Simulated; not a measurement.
# Magnetocrystalline anisotropy of GdSi2Rh2, part 2 of 2

Spin–orbit coupling ties the moments of GdSi2Rh2 to the lattice. Along which direction, and how strongly?

Plane-wave spin-polarised DFT; first run at PBEsol with U = 6 eV on Gd f; each input names its own settings.

So far: The structure; The magnetic state; Anisotropy on a 5×10×10 mesh.

**3. Anisotropy on a 5×10×10 mesh (continued)**

Level of this step: PBEsol with U = 6 eV on Gd f; plane-wave spin-polarised DFT, collinear, default PAW files, magnetocrystalline anisotropy from one run's states.

Force theorem, second variation; meV a cell from the first direction. Anisotropy, by row:

```
      x       y       z  energy (meV)  energy tetrahedra (meV)  beyond first order (meV)  on atom Gd1 (meV)  on atom Gd2 (meV)  on atom Si3 (meV)  on atom Si4 (meV)  on atom Si5 (meV)
      0       0       1             0                        0                    0.4643                  0                  0                  0                  0                  0
-0.7071  0.7071       0       0.07752                  0.08114                    0.4016             0.1154             0.1154            1.52e-4            1.52e-4            1.52e-4
     -1       0       0       0.07874                  0.08285                    0.4011             0.1161             0.1161            1.38e-4            1.38e-4            1.38e-4
   -0.5     0.5  0.7071       0.03596                  0.03945                    0.3682            0.05639            0.05639            8.37e-5            8.37e-5            8.37e-5
```

Energies count from the first direction. A cell here is the cell of the run, with 10 atoms. «Beyond first order» is the run's estimate of what its approximation leaves out. The last columns give the parts found on single atoms (the first five of 10), which need not add up to the whole.

The directions spread over 0.0787 meV a cell, the easiest of those tried, (0.00, 0.00, 1.00), lying 0° from the conventional c axis. The largest of the run's measures of uncertainty (scatter between sub-meshes where computed, gap between the sums, terms beyond first order) is 0.464 meV.

**4. Anisotropy on a 11×22×22 mesh**

Differences of this size are sensitive to the sampling, so the pass is repeated on another mesh.

input.yaml

```yaml
crystal:
  lattice:
    - [-4.05424238, 4.05424238, 10.01273696]
    - [0.0, 0.0, 10.01273696]
    - [0.0, 4.05424238, 0.0]
  atoms:
    - { symbol: Gd, position: [0.0, 0.0, 0.0], spin: 7.1 }
    - { symbol: Gd, position: [0.5, 0.0, 0.0], spin: -7.1 }
    - { symbol: Si, position: [0.0, 0.62313372, 0.0] }
    - { symbol: Si, position: [0.5, 0.62313372, 0.0] }
    - { symbol: Si, position: [0.0, 0.37686628, 0.0] }
    - { symbol: Si, position: [0.5, 0.37686628, 0.0] }
    - { symbol: Rh, position: [0.0, 0.25, 0.5] }
    - { symbol: Rh, position: [0.5, 0.25, 0.5] }
    - { symbol: Rh, position: [0.5, 0.75, 0.5] }
    - { symbol: Rh, position: [0.0, 0.75, 0.5] }
magnetization:
  spin_polarized: true
kpoints:
  mp_grid: { grid: [7, 14, 14] }
hamiltonian:
  xc: pbesol
  hubbard: { sites: [{ species: Gd, l: f, u_eff: 6.0 }] }
scf:
  occupations: { method: fermi_dirac, width: 0.05 }
  lower_state_search: "off"
output:
  eigenstates:
    nscf_kmesh: { grid: [11, 22, 22] }
    top_band: c180
    magnetocrystalline_anisotropy: {}
checkpoint:
  read: ground.run
```

The run is started by

```bash
dft run input.yaml --threads 4 --pin off --max-ram 8192MiB --backend cpu --events-out ev --progress --plain --runs-dir out
```

Numbers of over 12 decimals in the logs are rounded to 6 here.

The program printed:

```text
Warning: checkpoint.read: spin seed differs: saved …, current …; the loaded state replaces the seed-built initial guess (but the starting_ns of a DFT+U solve that opens without the state's occupation matrices), so the run may converge into the producing seed's basin, or, where the symmetry group that follows from this deck's starting moments and starting_ns does not hold the saved magnetisation, lose that magnetisation at its first build. Where atoms have moved since the state was saved, this difference can also decide whether moments are moved with them. A self-consistent run of this deck without the state starts from its starting moments and, under a DFT+U term, its starting_ns
basis.fft_grid_basis auto: the FFT boxes are laid along the combinations [[1, -1, -1], [0, 1, 0], [0, 0, 1]] of the cell's own vectors, 4.054, 10.013 and 4.054 Å long. The dense box has 30×72×30 points. Along the cell's own vectors, as sized, it would have 80×72×30, 2.67 times as many. basis.fft_grid_basis: typed keeps the cell's own vectors: state it where this run's energies or levels are differenced outside the engine with another run's, or held beside a run that keeps those vectors.
Gd: projections on atomic orbitals take those of the free atom [Kr 4d10] 4f7 5s2 5p6 5d1 6s2, of charge +0.00 (hamiltonian.pseudopotentials.projection_atoms); the dataset's partial waves leave at most 2.5e-4 of an orbital's norm unspanned inside its sphere
Si: projections on atomic orbitals take those of the free atom [Ne] 3s2 3p2, of charge +0.00 (hamiltonian.pseudopotentials.projection_atoms); the dataset's partial waves leave at most 6.1e-8 of an orbital's norm unspanned inside its sphere
Rh: projections on atomic orbitals take those of the free atom [Ar 3d10] 4s2 4p6 4d8 5s1, of charge +0.00 (hamiltonian.pseudopotentials.projection_atoms); the dataset's partial waves leave at most 8.9e-6 of an orbital's norm unspanned inside its sphere
Engine: dft, aarch64-unknown-linux-gnu
Pseudopotentials: kind: paw
Pseudopotential: Gd, paw, valence charge 18, recommended cutoff 420 eV (normal), Gd.paw
Pseudopotential: Si, paw, valence charge 4, recommended cutoff 420 eV (normal), Si.paw
Pseudopotential: Rh, paw, valence charge 17, recommended cutoff 420 eV (normal), Rh.paw
Functional definition: PBEsol
  exchange = pbesol_x
  correlation = pbesol_c
Error: memory limit exceeded: the `pass consumer` phase of `eigenstates` needs 9.37 GiB against the run's memory maximum of 8.00 GiB; largest carriers: PAW projections, building 6.40 GiB, table of eigenstates 1.77 GiB, source scf tables 0.72 GiB, unmodelled-tail allowance 0.36 GiB, wavefunctions 0.03 GiB; wavefunction blocks cannot be spilled: a non-self-consistent pass keeps every wavefunction block in memory
with nothing else changed it takes a maximum of at least 9.38 GiB, with nothing to spare, and 10.32 GiB leaves up to a tenth: --max-ram 10.32GiB where that set the maximum, else more of the term that did, and with no share typed, where 10.32 GiB is over 0.88 of the host's memory or its container's limit, a share of 0.88 or more that holds the maximum too (--max-ram-frac F), where one does; The budget is ten elevenths [...]
`eigenstates` follows the SCF: where the deck gives it k-points, a mesh or a band count of its own, those are what to reduce (not on a resume, whose deck is fixed)
```

Wall time 1.4 s (4 threads of Arm Neoverse V1, shared host); peak memory 0.28 GiB.

The run ended with an error.

The program's message: “Error: memory limit exceeded: the `pass consumer` phase of `eigenstates` needs 9.37 GiB against the run's memory maximum of 8.00 GiB; largest carriers: PAW projections, building 6.40 GiB, table of eig …”

The program's reason: memory limit exceeded: the `pass consumer` phase of `eigenstates` needs 9.37 GiB against the run's memory maximum of 8.00 GiB.

**5. Summary of results**

```
spread of the directions' energies : 0.0787 meV a cell
largest measure of uncertainty     : 0.464 meV
```

In words: The easy direction is not determined: the directions spread over 0.0787 meV a cell, while its error estimate, its scatter between sub-meshes or the gap between its two sums reaches 0.464 meV. One mesh alone gave a result, so convergence is untested.

**Limits.** The dipole–dipole energy is not included. The cell is a computed entry of a database, at its computed volume; whether it is the phase that this substance takes at low temperature was not checked, so the results belong to this structure alone. The 4f shell is half filled, so it carries no orbital moment to first order.

[Logs and program files are shortened in this print: banners, set-up blocks, solver, clock and traceback lines can be left out without a mark of their own.]

[Logs are printed without paths, hosts, clocks, repeated set-up lines and the standing remarks that a program may print on its own settings, such as how far it seeks lower states.]

[Hosts, paths, dates, database ids (printed as entryN), source tags and the programs' standing remarks are cut or masked in the printed files.]

[Where a cell is said to come from a database of computed structures, the database is the Materials Project.]
